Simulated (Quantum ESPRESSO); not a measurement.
## CrTe4Au with and without spin polarisation

Does CrTe4Au keep a moment from a parallel start?

Calculated with Quantum ESPRESSO 7.5; PBE; plane waves with GBRV 1.5 PBE potentials, no spin-orbit coupling.

## Step 1: Set-up

Symmetry: P2/m, No. 10, monoclinic system. The conventional cell has a = 5.608 Å, b = 4.042 Å, c = 7.573 Å, α = 90.00°, β = 91.10°, γ = 90.00°. Nearest to Cr lie 6 Te at 2.75 to 2.77 Å. Te has 2 Au at 2.69 Å and 1 Cr at 2.75 Å nearest. Nearest to Te lie 2 Cr at 2.77 Å and 1 Te at 2.85 Å and 1 Au at 3.32 Å. Nearest to Au lie 6 Te at 2.69 to 3.32 Å. Farther neighbours and most contacts between anions are not listed.

The cell comes from Materials Project 2023-11-01, a database of computed structures, and need not be the stable phase.

## Step 2: Start 1: ferro +

The signs are those of the starting moments on the seeded atoms, the atoms that are given a moment.

Contents of pw.in:

```
&CONTROL
  calculation = 'scf'
  prefix = 'pwscf'
  outdir = './tmp'
  pseudo_dir = './pseudo'
  disk_io = 'nowf'
/
&SYSTEM
  ibrav = 0
  nat = 6
  ntyp = 3
  ecutwfc = 40
  ecutrho = 280
  nbnd = 36
  occupations = 'smearing'
  smearing = 'fd'
  degauss = 0.00999582
  nspin = 2
  starting_magnetization(1) = 0.2143
  starting_magnetization(2) = 0
  starting_magnetization(3) = 0
/
&ELECTRONS
  conv_thr = 1.2d-08
  electron_maxstep = 150
  mixing_beta = 0.3
/
ATOMIC_SPECIES
Cr     51.9961 cr_pbe_v1.5.uspp.F.UPF
Te    127.6000 te_pbe_v1.uspp.F.UPF
Au    196.9666 au_pbe_v1.uspp.F.UPF
CELL_PARAMETERS angstrom
   5.6078991734    0.0000000000    0.0000000000
   0.0000000000    4.0416428100    0.0000000000
  -0.1448778543    0.0000000000    7.5716833563
ATOMIC_POSITIONS crystal
Cr      0.0000000000    0.5000000000    0.5000000000
Te      0.7851446900    0.5000000000    0.1699953700
Te      0.7026852700    0.0000000000    0.6160597400
Te      0.2148553100    0.5000000000    0.8300046300
Te      0.2973147300    0.0000000000    0.3839402600
Au      0.0000000000    0.0000000000    0.0000000000
K_POINTS automatic
4 4 2 0 0 0
```

The run is started by

```console
$ OMP_NUM_THREADS=1 mpirun -n 2 pw.x -nk 2 -in pw.in > pw.out
```

What it wrote:

```text
Program PWSCF v.7.5 starts

     Message from routine setup:
     using ibrav=0 with symmetry is DISCOURAGED, use correct ibrav instead

     K-points division:     npool     =       2
     Subspace diagonalization in iterative solution of the eigenvalue problem:

     G-vector sticks info
     --------------------
     sticks:   dense  smooth     PW     G-vecs:    dense   smooth      PW
     Sum        1809    1033    311                91599    39627    6399

     Using Slab Decomposition

     bravais-lattice index     =            0
     lattice parameter (alat)  =      10.5974  a.u.
     unit-cell volume          =    1158.1030 (a.u.)^3
     number of atoms/cell      =            6
     number of atomic types    =            3
     number of electrons       =        49.00
     number of Kohn-Sham states=           36
     kinetic-energy cutoff     =      40.0000  Ry
     charge density cutoff     =     280.0000  Ry
     scf convergence threshold =      1.2E-08
     mixing beta               =       0.3000
     number of iterations used =            8  plain     mixing
     Exchange-correlation= SLA  PW   PBE  PBE
                           (   1   4   3   4   0   0   0)

     celldm(1)=  10.597394  celldm(2)=   0.000000  celldm(3)=   0.000000
     celldm(4)=   0.000000  celldm(5)=   0.000000  celldm(6)=   0.000000

     crystal axes: (cart. coord. in units of alat)
               a(1) = (   1.000000   0.000000   0.000000 )
               a(2) = (   0.000000   0.720705   0.000000 )
               a(3) = (  -0.025835   0.000000   1.350182 )

     reciprocal axes: (cart. coord. in units 2 pi/alat)
               b(1) = (  1.000000 -0.000000  0.019134 )
               b(2) = (  0.000000  1.387530 -0.000000 )
               b(3) = (  0.000000  0.000000  0.740641 )

     PseudoPot. # 1 for Cr read from file:
     cr_pbe_v1.5.uspp.F.UPF
     Pseudo is Ultrasoft + core correction, Zval = 14.0
     Generated by new atomic code, or converted to UPF format
     Using radial grid of  857 points,  6 beta functions with:
                l(1) =   0
                l(2) =   0
                l(3) =   1
                l(4) =   1
                l(5) =   2
                l(6) =   2
     Q(r) pseudized with  8 coefficients,  rinner =    0.950   0.950   0.950
                                                       0.950   0.950

     PseudoPot. # 2 for Te read from file:
     te_pbe_v1.uspp.F.UPF
     Pseudo is Ultrasoft + core correction, Zval =  6.0
     Generated by new atomic code, or converted to UPF format
     Using radial grid of  891 points,  5 beta functions with:
                l(1) =   0
                l(2) =   0
                l(3) =   1
                l(4) =   1
                l(5) =   2
     Q(r) pseudized with  6 coefficients,  rinner =    1.800   1.800   1.800
                                                       1.800   1.800

     PseudoPot. # 3 for Au read from file:
     au_pbe_v1.uspp.F.UPF
     Pseudo is Ultrasoft + core correction, Zval = 11.0
     Generated by new atomic code, or converted to UPF format
     Using radial grid of  985 points,  7 beta functions with:
                l(1) =   0
                l(2) =   0
                l(3) =   1
                l(4) =   1
                l(5) =   2
                l(6) =   2
                l(7) =   3
     Q(r) pseudized with  6 coefficients,  rinner =    1.900   1.900   1.900
                                                       1.900   1.900   1.900
                                                       1.900

     atomic species   valence    mass     pseudopotential
     Cr               14.00    51.99610     Cr( 1.00)
     Te                6.00   127.60000     Te( 1.00)
     Au               11.00   196.96660     Au( 1.00)

     Starting magnetic structure
     atomic species   magnetization
     Cr              0.214
     Te              0.000
     Au              0.000

      4 Sym. Ops., with inversion, found

   Cartesian axes

     site n.     atom                  positions (alat units)
         1        Cr     tau(   1) = (  -0.0129173   0.3603527   0.6750909  )
         2        Te     tau(   2) = (   0.7807529   0.3603527   0.2295247  )
         3        Te     tau(   3) = (   0.6867696   0.0000000   0.8317926  )
         4        Te     tau(   4) = (   0.1934125   0.3603527   1.1206571  )
         5        Te     tau(   5) = (   0.2873958   0.0000000   0.5183891  )
         6        Au     tau(   6) = (   0.0000000   0.0000000   0.0000000  )

     number of k points=    18  Fermi-Dirac smearing, width (Ry)=  0.0100
                       cart. coord. in units 2pi/alat
        k(    1) = (   0.0000000   0.0000000   0.0000000), wk =   0.0312500
        k(    2) = (   0.0000000   0.0000000  -0.3703205), wk =   0.0312500
        k(    3) = (   0.0000000   0.3468824   0.0000000), wk =   0.0625000
        k(    4) = (   0.0000000   0.3468824  -0.3703205), wk =   0.0625000
        k(    5) = (   0.0000000  -0.6937648   0.0000000), wk =   0.0312500
        [... 13 further k-points ...]

     Dense  grid:    91599 G-vectors     FFT dimensions: (  60,  45,  80)

     Smooth grid:    39627 G-vectors     FFT dimensions: (  45,  32,  60)

     Generating pointlists ...
     new r_m :   0.2025 (alat units)  2.1465 (a.u.) for type    1
     new r_m :   0.1981 (alat units)  2.0992 (a.u.) for type    2
     new r_m :   0.1981 (alat units)  2.0992 (a.u.) for type    3

     Initial potential from superposition of free atoms

     starting charge      47.9990, renormalised to      49.0000

     negative rho (up, down):  9.983E-04 6.415E-04
     Starting wfcs are   35 randomized atomic wfcs +    1 random wfcs

     Self-consistent Calculation

     iteration #  1     ecut=    40.00 Ry     beta= 0.30
     Davidson diagonalization with overlap
     ethr =  1.00E-02,  avg # of iterations =  5.5

     total energy              =    -381.49306461 Ry
     estimated scf accuracy    <      33.45027374 Ry

     total magnetization       =     0.78 Bohr mag/cell
     absolute magnetization    =     1.02 Bohr mag/cell

     iteration #  2     ecut=    40.00 Ry     beta= 0.30
     Davidson diagonalization with overlap
     ethr =  1.00E-02,  avg # of iterations =  4.0

     negative rho (up, down):  1.677E-05 1.917E-04

     total energy              =    -395.58874595 Ry
     estimated scf accuracy    <      58.69607163 Ry

     total magnetization       =     0.08 Bohr mag/cell
     absolute magnetization    =     0.15 Bohr mag/cell

     iteration #  3     ecut=    40.00 Ry     beta= 0.30
     Davidson diagonalization with overlap
     ethr =  1.00E-02,  avg # of iterations =  2.3

     negative rho (up, down):  2.374E-04 3.998E-04

     total energy              =    -397.36363922 Ry
     estimated scf accuracy    <      15.49774972 Ry

     total magnetization       =     0.05 Bohr mag/cell
     absolute magnetization    =     0.12 Bohr mag/cell

     [... further iterations left out ...]

     iteration # 20     ecut=    40.00 Ry     beta= 0.30
     Davidson diagonalization with overlap
     ethr =  1.27E-08,  avg # of iterations =  2.4

     negative rho (up, down):  0.000E+00 3.008E-03

     total energy              =    -396.53668327 Ry
     estimated scf accuracy    <       0.00000226 Ry

     total magnetization       =     2.90 Bohr mag/cell
     absolute magnetization    =     3.70 Bohr mag/cell

     iteration # 21     ecut=    40.00 Ry     beta= 0.30
     Davidson diagonalization with overlap
     ethr =  4.62E-09,  avg # of iterations =  1.3

     negative rho (up, down):  0.000E+00 3.011E-03

     total energy              =    -396.53668354 Ry
     estimated scf accuracy    <       0.00000055 Ry

     total magnetization       =     2.90 Bohr mag/cell
     absolute magnetization    =     3.70 Bohr mag/cell

     iteration # 22     ecut=    40.00 Ry     beta= 0.30
     Davidson diagonalization with overlap
     ethr =  1.13E-09,  avg # of iterations =  3.0

     negative rho (up, down):  0.000E+00 3.012E-03

     total energy              =    -396.53668376 Ry
     estimated scf accuracy    <       0.00000005 Ry

     total magnetization       =     2.90 Bohr mag/cell
     absolute magnetization    =     3.70 Bohr mag/cell

     iteration # 23     ecut=    40.00 Ry     beta= 0.30
     Davidson diagonalization with overlap
     ethr =  9.97E-11,  avg # of iterations =  3.9

     negative rho (up, down):  0.000E+00 3.012E-03

     Magnetic moment per site  (integrated on atomic sphere of radius R)
     atom   1 (R=0.203)  charge= 12.5083  magn=  2.9525
     atom   2 (R=0.198)  charge=  3.0890  magn= -0.0372
     atom   3 (R=0.198)  charge=  3.0872  magn= -0.0713
     atom   4 (R=0.198)  charge=  3.0890  magn= -0.0372
     atom   5 (R=0.198)  charge=  3.0872  magn= -0.0713
     atom   6 (R=0.198)  charge=  8.8662  magn=  0.0086

     End of self-consistent calculation

     [... lines left out ...]
     the Fermi energy is     7.3619 ev

!    total energy              =    -396.53668379 Ry
     estimated scf accuracy    <          6.8E-09 Ry
     smearing contrib. (-TS)   =      -0.00853080 Ry
     internal energy E=F+TS    =    -396.52815299 Ry

     The total energy is F=E-TS. E is the sum of the following terms:
     one-electron contribution =    -164.68667661 Ry
     hartree contribution      =     106.99242691 Ry
     xc contribution           =    -142.47548509 Ry
     ewald contribution        =    -196.35841819 Ry

     total magnetization       =     2.90 Bohr mag/cell
     absolute magnetization    =     3.70 Bohr mag/cell

     convergence has been achieved in  23 iterations

=------------------------------------------------------------------------------=
   JOB DONE.
=------------------------------------------------------------------------------=
```

Elapsed: 4.2 min, on 2 MPI ranks of Arm Neoverse N1, shared host; peak memory 0.84 GiB.

Spin moment in the atom's sphere by atom:

```
atom  spin moment in the atom's sphere (μB)
 Cr1                                   2.95
 Te2                                  -0.04
 Te3                                  -0.07
 Te4                                  -0.04
 Te5                                  -0.07
 Au6                                   0.01
```

Numbers from this step:

```yaml
smearing_term_ts: 0.1161 eV
magnetization: 2.903 μB
absolute_magnetization: 3.7 μB
final_state: ferromagnetic
```

## Step 3: Run 2 (no spin polarisation)

pw.in: that of step 2 with these lines changed.

```diff
@@ -13,3 +13,3 @@
   ecutrho = 280
-  nbnd = 36
+  nbnd = 34
   occupations = 'smearing'
@@ -17,6 +17,2 @@
   degauss = 0.00999582
-  nspin = 2
-  starting_magnetization(1) = 0.2143
-  starting_magnetization(2) = 0
-  starting_magnetization(3) = 0
 /
```

What it wrote:

```text
[banner, memory and clock lines left out]
Program PWSCF v.7.5 starts

     Message from routine setup:
     using ibrav=0 with symmetry is DISCOURAGED, use correct ibrav instead

     bravais-lattice index     =            0
     lattice parameter (alat)  =      10.5974  a.u.
     unit-cell volume          =    1158.1030 (a.u.)^3
     number of atoms/cell      =            6
     number of atomic types    =            3
     number of electrons       =        49.00
     number of Kohn-Sham states=           34
     kinetic-energy cutoff     =      40.0000  Ry
     charge density cutoff     =     280.0000  Ry
     scf convergence threshold =      1.2E-08
     mixing beta               =       0.3000
     number of iterations used =            8  plain     mixing
     Exchange-correlation= SLA  PW   PBE  PBE
                           (   1   4   3   4   0   0   0)

     celldm(1)=  10.597394  celldm(2)=   0.000000  celldm(3)=   0.000000
     celldm(4)=   0.000000  celldm(5)=   0.000000  celldm(6)=   0.000000

     crystal axes: (cart. coord. in units of alat)
               a(1) = (   1.000000   0.000000   0.000000 )
               a(2) = (   0.000000   0.720705   0.000000 )
               a(3) = (  -0.025835   0.000000   1.350182 )

     reciprocal axes: (cart. coord. in units 2 pi/alat)
               b(1) = (  1.000000 -0.000000  0.019134 )
               b(2) = (  0.000000  1.387530 -0.000000 )
               b(3) = (  0.000000  0.000000  0.740641 )

     PseudoPot. # 1 for Cr read from file:
     cr_pbe_v1.5.uspp.F.UPF
     Pseudo is Ultrasoft + core correction, Zval = 14.0

     PseudoPot. # 2 for Te read from file:
     te_pbe_v1.uspp.F.UPF
     Pseudo is Ultrasoft + core correction, Zval =  6.0

     PseudoPot. # 3 for Au read from file:
     au_pbe_v1.uspp.F.UPF
     Pseudo is Ultrasoft + core correction, Zval = 11.0

     atomic species   valence    mass     pseudopotential
     Cr               14.00    51.99610     Cr( 1.00)
     Te                6.00   127.60000     Te( 1.00)
     Au               11.00   196.96660     Au( 1.00)

      4 Sym. Ops., with inversion, found

   Cartesian axes

     site n.     atom                  positions (alat units)
         1        Cr     tau(   1) = (  -0.0129173   0.3603527   0.6750909  )
         2        Te     tau(   2) = (   0.7807529   0.3603527   0.2295247  )
         3        Te     tau(   3) = (   0.6867696   0.0000000   0.8317926  )
         4        Te     tau(   4) = (   0.1934125   0.3603527   1.1206571  )
         5        Te     tau(   5) = (   0.2873958   0.0000000   0.5183891  )
         6        Au     tau(   6) = (   0.0000000   0.0000000   0.0000000  )

     number of k points=    18  Fermi-Dirac smearing, width (Ry)=  0.0100
                       cart. coord. in units 2pi/alat
        k(    1) = (   0.0000000   0.0000000   0.0000000), wk =   0.0625000
        k(    2) = (   0.0000000   0.0000000  -0.3703205), wk =   0.0625000
        k(    3) = (   0.0000000   0.3468824   0.0000000), wk =   0.1250000
        k(    4) = (   0.0000000   0.3468824  -0.3703205), wk =   0.1250000
        k(    5) = (   0.0000000  -0.6937648   0.0000000), wk =   0.0625000
        [... 13 further k-points ...]

     Dense  grid:    91599 G-vectors     FFT dimensions: (  60,  45,  80)

     Smooth grid:    39627 G-vectors     FFT dimensions: (  45,  32,  60)

     Initial potential from superposition of free atoms

     starting charge      47.9990, renormalised to      49.0000

     negative rho (up, down):  1.640E-03 0.000E+00
     Starting wfcs are   35 randomized atomic wfcs

     Self-consistent Calculation

     iteration #  1     ecut=    40.00 Ry     beta= 0.30
     Davidson diagonalization with overlap
     ethr =  1.00E-02,  avg # of iterations =  5.3

     total energy              =    -380.44220508 Ry
     estimated scf accuracy    <      35.61380264 Ry

     iteration #  2     ecut=    40.00 Ry     beta= 0.30
     Davidson diagonalization with overlap
     ethr =  1.00E-02,  avg # of iterations =  4.2

     negative rho (up, down):  8.881E-05 0.000E+00

     total energy              =    -395.76861110 Ry
     estimated scf accuracy    <      61.35292350 Ry

     [... further iterations left out ...]

     iteration # 24     ecut=    40.00 Ry     beta= 0.30
     Davidson diagonalization with overlap
     ethr =  1.52E-10,  avg # of iterations =  1.8

     negative rho (up, down):  1.403E-03 0.000E+00

     total energy              =    -396.46441772 Ry
     estimated scf accuracy    <       0.00000007 Ry

     iteration # 25     ecut=    40.00 Ry     beta= 0.30
     Davidson diagonalization with overlap
     ethr =  1.46E-10,  avg # of iterations =  2.0

     negative rho (up, down):  1.403E-03 0.000E+00

     End of self-consistent calculation

     [... lines left out ...]
     the Fermi energy is     7.2295 ev

!    total energy              =    -396.46441773 Ry
     estimated scf accuracy    <          4.1E-09 Ry
     smearing contrib. (-TS)   =      -0.03032341 Ry
     internal energy E=F+TS    =    -396.43409432 Ry

     The total energy is F=E-TS. E is the sum of the following terms:
     one-electron contribution =    -164.59260629 Ry
     hartree contribution      =     106.72684178 Ry
     xc contribution           =    -142.20991162 Ry
     ewald contribution        =    -196.35841819 Ry

     convergence has been achieved in  25 iterations
```

Elapsed: 2.4 min, on 2 MPI ranks; peak memory 0.74 GiB.

This step gave:

| Property | Result |
| --- | --- |
| smearing term TS | 0.4126 eV |
| final state | non-magnetic (no spin polarisation) |

## Step 4: Ranking

An order is kept where moments of 0.15 μB or more survive with the typed signs; meshes match where a doubled cell samples the same k points as the first cell.

Orders:

```
               start    final state  typed order kept  energy over the lowest (meV a seeded atom)  largest site moment (μB)  net moment (μB a cell of the first run)  mesh matched  CPU time (s)
             ferro +  ferromagnetic               yes                                           0                     2.952                                    2.903           yes         499.8
no spin polarisation   non-magnetic                 -                                       983.2                         0                                        0           yes         289.5
```

## Step 5: The lowest state again, with its states saved

pw.in: that of step 3 with these lines changed.

```diff
@@ -5,3 +5,3 @@
   pseudo_dir = './pseudo'
-  disk_io = 'nowf'
+  disk_io = 'low'
 /
@@ -9,2 +9,3 @@
   ibrav = 0
+  celldm(1) = 8
   nat = 6
@@ -13,3 +14,3 @@
   ecutrho = 280
-  nbnd = 34
+  nbnd = 40
   occupations = 'smearing'
@@ -17,2 +18,6 @@
   degauss = 0.00999582
+  nspin = 2
+  starting_magnetization(1) = 0.2143
+  starting_magnetization(2) = 0
+  starting_magnetization(3) = 0
 /
@@ -27,6 +32,6 @@
 Au    196.9666 au_pbe_v1.uspp.F.UPF
-CELL_PARAMETERS angstrom
-   5.6078991734    0.0000000000    0.0000000000
-   0.0000000000    4.0416428100    0.0000000000
-  -0.1448778543    0.0000000000    7.5716833563
+CELL_PARAMETERS alat
+   1.3246741965302    0.0000000000000    0.0000000000000
+   0.0000000000000    0.9546997505579    0.0000000000000
+  -0.0342224332688    0.0000000000000    1.7885509807243
 ATOMIC_POSITIONS crystal
```

What it wrote:

```text
     [... lines left out ...]
Program PWSCF v.7.5 starts
     [... lines left out ...]
     number of atoms/cell      =            6
     [... lines left out ...]
     number of electrons       =        49.00
     number of Kohn-Sham states=           40
     kinetic-energy cutoff     =      40.0000  Ry
     charge density cutoff     =     280.0000  Ry
     scf convergence threshold =      1.2E-08
     [... lines left out ...]
      4 Sym. Ops., with inversion, found
     [... lines left out ...]
     number of k points=    18  Fermi-Dirac smearing, width (Ry)=  0.0100
     [... lines left out ...]
     iteration # 23     ecut=    40.00 Ry     beta= 0.30
     [... lines left out ...]
     Magnetic moment per site  (integrated on atomic sphere of radius R)
     atom   1 (R=0.268)  charge= 12.5083  magn=  2.9525
     atom   2 (R=0.262)  charge=  3.0890  magn= -0.0372
     atom   3 (R=0.262)  charge=  3.0871  magn= -0.0713
     atom   4 (R=0.262)  charge=  3.0890  magn= -0.0372
     atom   5 (R=0.262)  charge=  3.0871  magn= -0.0713
     atom   6 (R=0.262)  charge=  8.8662  magn=  0.0086
     [... lines left out ...]
     the Fermi energy is     7.3619 ev
!    total energy              =    -396.53668379 Ry
     estimated scf accuracy    <          2.4E-09 Ry
     smearing contrib. (-TS)   =      -0.00853115 Ry
     [... lines left out ...]
     total magnetization       =     2.90 Bohr mag/cell
     absolute magnetization    =     3.70 Bohr mag/cell
     convergence has been achieved in  23 iterations
```

Elapsed: 4.5 min, on 2 MPI ranks; peak memory 0.85 GiB; 9 min of CPU time.

Read from the output:

- smearing term TS: 0.1161 eV
- magnetization: 2.903 μB
- absolute magnetization: 3.7 μB
- final state: ferromagnetic
- largest moment: 2.952 μB

[end of part 1 of 2]

[Logs and program files are shortened in this print: banners, set-up blocks, solver, clock and traceback lines can be left out without a mark of their own.]

[Logs are printed without paths, hosts, clocks, repeated set-up lines and the standing remarks that a program may print on its own settings, such as how far it seeks lower states.]

[Hosts, paths, dates, database ids (printed as entryN), source tags and the programs' standing remarks are cut or masked in the printed files.]

[Where a cell is said to come from a database of computed structures, the database is the Materials Project.]
